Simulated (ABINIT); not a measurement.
# GaP (P6_3mc): Bethe-Salpeter spectra with ABINIT, part 3 of 3

Wanted: excitons and ε₂ of GaP (P6_3mc), with cost.

ABINIT 10.8.3; LDA and many-body steps on it, plane waves. Known limits of the many-body steps: not at the basis limit; no spin-orbit coupling; coarse k mesh; bindings not settled in the k mesh.

So far. Step 11 (Empty states on the mesh, 6×6×4 mesh, 42 bands): On this mesh the gap is 1.423 eV.

**13. Two recursion steps**

Level of this step: Bethe-Salpeter equation on LDA with a scissors shift, plane waves, norm-conserving pseudopotentials (ABINIT).

run.abi reads:

```
acell 3*1.0 Angstrom
rprim 
  3.841718884622 -0.000000000005 0.000000000000
  -1.920859442307 3.327026148284 0.000000000000
  0.000000000000 0.000000000000 6.332932730000
ntypat 2
znucl 31 15
natom 4
typat 1 1 2 2
xred 
  0.666666666667 0.333333333333 0.500054490000
  0.333333333333 0.666666666667 0.000054490000
  0.666666666667 0.333333333333 0.873945510000
  0.333333333333 0.666666666667 0.373945510000
pp_dirpath "pseudos"
pseudos "Ga.upf, P.upf"
ecut 45
ngkpt 3 3 2
nshiftk 1
shiftk 0 0 0
kptopt 1
chksymbreak 0
istwfk *1
occopt 1
irdwfk 1
optdriver 99
bs_calctype 1
mbpt_sciss 1.014 eV
bs_loband 22
nband 28
bs_exchange_term 1
bs_coulomb_term 11
bs_coupling 0
bs_algorithm 2
bs_freq_mesh 0 5 0.05 eV
zcut 0.15 eV
ecuteps 4
ecutwfn 22.5
inclvkb 2
irdscr 1
bs_haydock_niter 2
indata_prefix "in"
outdata_prefix "out"
tmpdata_prefix "tmp"
```

Command:

```
OMP_NUM_THREADS=1 mpirun -n 4 abinit run.abi > log
```

Numbers of over 12 decimals in the logs are rounded to 6 here.

Output:

```text
.Version 10.8.3 of ABINIT. v10.8.2 released Aug 2026.

 Symmetries : space group P6_3 m c (#186); Bravais hP (primitive hexag.)
[... echo of the input left out ...]
== DATASET  1 ==================================================================
-   mpi_nproc: 4, omp_nthreads: 1 (-1 if OMP is not activated)

--- !DatasetInfo
iteration_state: {dtset: 1, }
dimensions: {natom: 4, nkpt: 6, mband: 28, nsppol: 1, nspinor: 1, nspden: 1, mpw: 2814, }
cutoff_energies: {ecut:  22.5, pawecutdg:  -1.0, }
electrons: {nelect:   5.20000000E+01, charge:   0.00000000E+00, occopt:   1.00000000E+00, tsmear:   1.00000000E-02, }

 Exciton: Calculation of dielectric properties by solving the Bethe-Salpeter equation
 in frequency domain and reciprocal space on a transitions basis set.
 Based on a program developed by L. Reining, V. Olevano, F. Sottile,
 S. Albrecht, and G. Onida. Incorporated in ABINIT by M. Giantomassi.

.Using double precision arithmetic ; gwpc =  8

[... cell and pseudopotentials left out ...]
--------------------------------------------------------------------------------

 ==== K-mesh for the wavefunctions ====
 Number of points in the irreducible wedge :     6
[... list of points left out ...]
 Together with 12 symmetry operations and time-reversal symmetry
 yields    18 points in the full Brillouin Zone.

 ==== Q-mesh for the screening function ====
 Number of points in the irreducible wedge :     6
[... list of points left out ...]
 Together with 12 symmetry operations and time-reversal symmetry
 yields    18 points in the full Brillouin Zone.

 vcoul_init : cutoff-mode = AUXILIARY_FUNCTION
 q-points for optical limit:   1
     1)      0.000010    0.000020    0.000030
 setmesh: FFT mesh size selected  =    20x   20x   40
[...]
q = (  1.000634  0.000000  0.000000) [r.l.u.]
 q = (  0.000000  1.000634  0.000000) [r.l.u.]
 q = (  0.000000  0.000000  1.904688) [r.l.u.]
 q = (  1.155433 -0.577716  0.000000) [r.l.u.]
 q = ( -0.000000  1.000634  0.000000) [r.l.u.]
 q = (  0.000000  0.000000  1.904688) [r.l.u.]
 Number of electrons calculated from density =   51.3717; Expected =   52.0000
 average of density, n =  0.094046
 r_s =    1.3641
 omega_plasma =   29.5819 [eV]

. Writing resonant excitonic Hamiltonian on file out_BSR; file size=   0.00 [Gb].
 Writing KS-RPA macroscopic dielectric function without local fields to file: out_RPA_NLF_MDF
 Writing GW-RPA macroscopic dielectric function without local fields to file: out_GW_NLF_MDF
 WARNING: Haydock algorithm did not converge within   2.00E-02 after 2 iterations.
 WARNING: Haydock algorithm did not converge within   2.00E-02 after 2 iterations.
 WARNING: Haydock algorithm did not converge within   2.00E-02 after 2 iterations.
 WARNING: Haydock algorithm did not converge within   2.00E-02 after 2 iterations.
 WARNING: Haydock algorithm did not converge within   2.00E-02 after 2 iterations.
 WARNING: Haydock algorithm did not converge within   2.00E-02 after 2 iterations.
 Writing EXC Macroscopic dielectric function to file: out_EXC_MDF

 Macroscopic dielectric function:
 omega [eV] <KS_RPA_nlf>  <GW_RPA_nlf>  <BSE>
   0.0000  19.4795   0.0000  14.3289   0.0000  12.2202   0.0000
   0.0500  19.4878   0.0509  14.3314   0.0155  12.2171  -0.0204
   0.1000  19.5126   0.1022  14.3391   0.0310  12.2078  -0.0415
[...]
0.4000  20.0310   0.4451  14.4951   0.1279  11.9919  -0.2245
   0.4500  20.1857   0.5136  14.5402   0.1452  11.9194  -0.2757

== END DATASET(S) ==============================================================
================================================================================

 -outvars: echo values of variables after computation  --------
           etotal      0.0000000000E+00
            nband          28
             nkpt           6
          spgroup         186
 [... the other variables as echoed above ...]

 Calculation completed.
```

It took 5.2 s on 4 MPI ranks of Intel Xeon Platinum 8488C (Sapphire Rapids), shared host; peak memory 0.44 GiB; 20 s of CPU time.

The run ended normally, though the input holds a fault or crude settings.

The fault put into this input: two recursion steps.

**14. The runs together**

Times are wall times on 4 MPI ranks of Intel Xeon Platinum 8488C (Sapphire Rapids), shared host, good to a factor of about two.

| run | mesh | transitions | broadening (eV) | direct gap (eV) | lowest state (eV) | binding (eV) | mesh cell's term (eV) | tallest peak (eV) | height | time |
| --- | --- | --- | --- | --- | --- | --- | --- | --- | --- | --- |
| excitons | 3×3×2 | 864 | 0.15 | 2.203 | 2.052 | 0.151 | 0.167 | 4.45 | 66.8 | 31 s |
| triplet (no exchange term) | 3×3×2 | 450 | 0.15 | 2.203 | 2.022 | 0.181 | 0.167 | - | - | 13 s |
| beyond Tamm-Dancoff | 3×3×2 | 450 | 0.15 | 2.203 | 2.050 | 0.153 | 0.167 | 4.45 | 63.7 | 20 s |
| model screening | 3×3×2 | 864 | 0.15 | 2.203 | - | - | 0.167 | 4.55 | 63.4 | 31 s |
| denser, shifted k mesh (6×6×4) | 6×6×4 | 6912 | 0.15 | 2.502 | - | - | 0.084 | 4.65 | 28.6 | 16 min |
| denser, shifted k mesh (6×6×4) | 6×6×4 | 6912 | 0.15 | 2.502 | - | - | 0.084 | 4.65 | 28.6 | 15 min |

**15. Results**

```yaml
excitons: lowest state 2.052 eV (not settled in the k mesh)
triplet_no_exchange_term: lowest state 2.022 eV (not settled in the k mesh)
beyond_tamm_dancoff: lowest state 2.050 eV (not settled in the k mesh)
model_screening: tallest peak 4.5 eV
denser_shifted_k_mesh_6x6x4: tallest peak 4.7 eV
denser_shifted_k_mesh_6x6x4: tallest peak 4.7 eV
```

On the 3×3×2 mesh the lowest exciton lies at 2.052 eV, 0.151 eV below the direct gap; one cell of the mesh carries a screened Coulomb term of 0.17 eV by a cubic estimate, rough for this lattice, so this binding is not shown settled. That state is dark or weak; the first strong one lies at 2.494 eV. Bindings below are those of the lowest state. Triplet (no exchange term), against «excitons (3×3×2)»: the lowest state moves by −0.030 eV (keys changed: bs_loband, nband, bs_exchange_term and bs_freq_mesh). Triplets are dark. Beyond Tamm-Dancoff, against «excitons (3×3×2)»: the lowest state stays within 0.01 eV (keys changed: bs_loband, nband, bs_coupling and bs_freq_mesh). Model screening, against «excitons (3×3×2)»: the tallest peak goes from 4.45 eV to 4.55 eV (keys changed: bs_coulomb_term, bs_algorithm, irdscr, mdf_epsinf, irdden, bs_haydock_niter and bs_haydock_tol). Denser, shifted k mesh (6×6×4), against «model screening (3×3×2)»: the tallest peak goes from 4.55 eV to 4.65 eV (keys changed: ngkpt, shiftk, kptopt, bs_freq_mesh and ecuteps). Denser, shifted k mesh (6×6×4), against «denser, shifted k mesh (6×6×4)»: the tallest peak stays. For «beyond Tamm-Dancoff» the program prints the energy to 0.01 eV alone, so further digits and smaller shifts mean nothing. A rigid shift treats all transitions alike. In the G0W0 table the openings from the upper filled bands to the empty bands at the same k run from +1.01 to +1.11 eV (median +1.06), where the shift is +1.01 eV, so peaks stand off by such differences. Lines within a few meV of each other can be one level split by numerical noise, or distinct levels. Screening is static and electronic alone, and only transitions inside the band window count. The 3×3×2 mesh is coarse for this cell, which bears on the long-range parts of exchange and screening. The many-body steps are scalar-relativistic: spin-orbit coupling is not in them.

[Paths, hosts, dates, memory and timing lines, banners, echoed tables and standing remarks are left out of the program output.]

[Logs are printed without paths, hosts, clocks, repeated set-up lines and the standing remarks that a program may print on its own settings, such as how far it seeks lower states.]

[Runs of the session that timed out or met a known fault of the program may be left out.]

[Hosts, paths, dates, database ids (printed as entryN), source tags and the programs' standing remarks are cut or masked in the printed files.]

[G0W0 gaps are taken among the corrected bands and points alone; a level outside them can change the order at an edge.]

[Where the unnamed code stands beside ABINIT at settings called matched, ABINIT's density can come from a denser mesh and the files from another edition; pairs whose starting gaps differed by over 0.03 eV were left out, so agreement reads better than it is.]
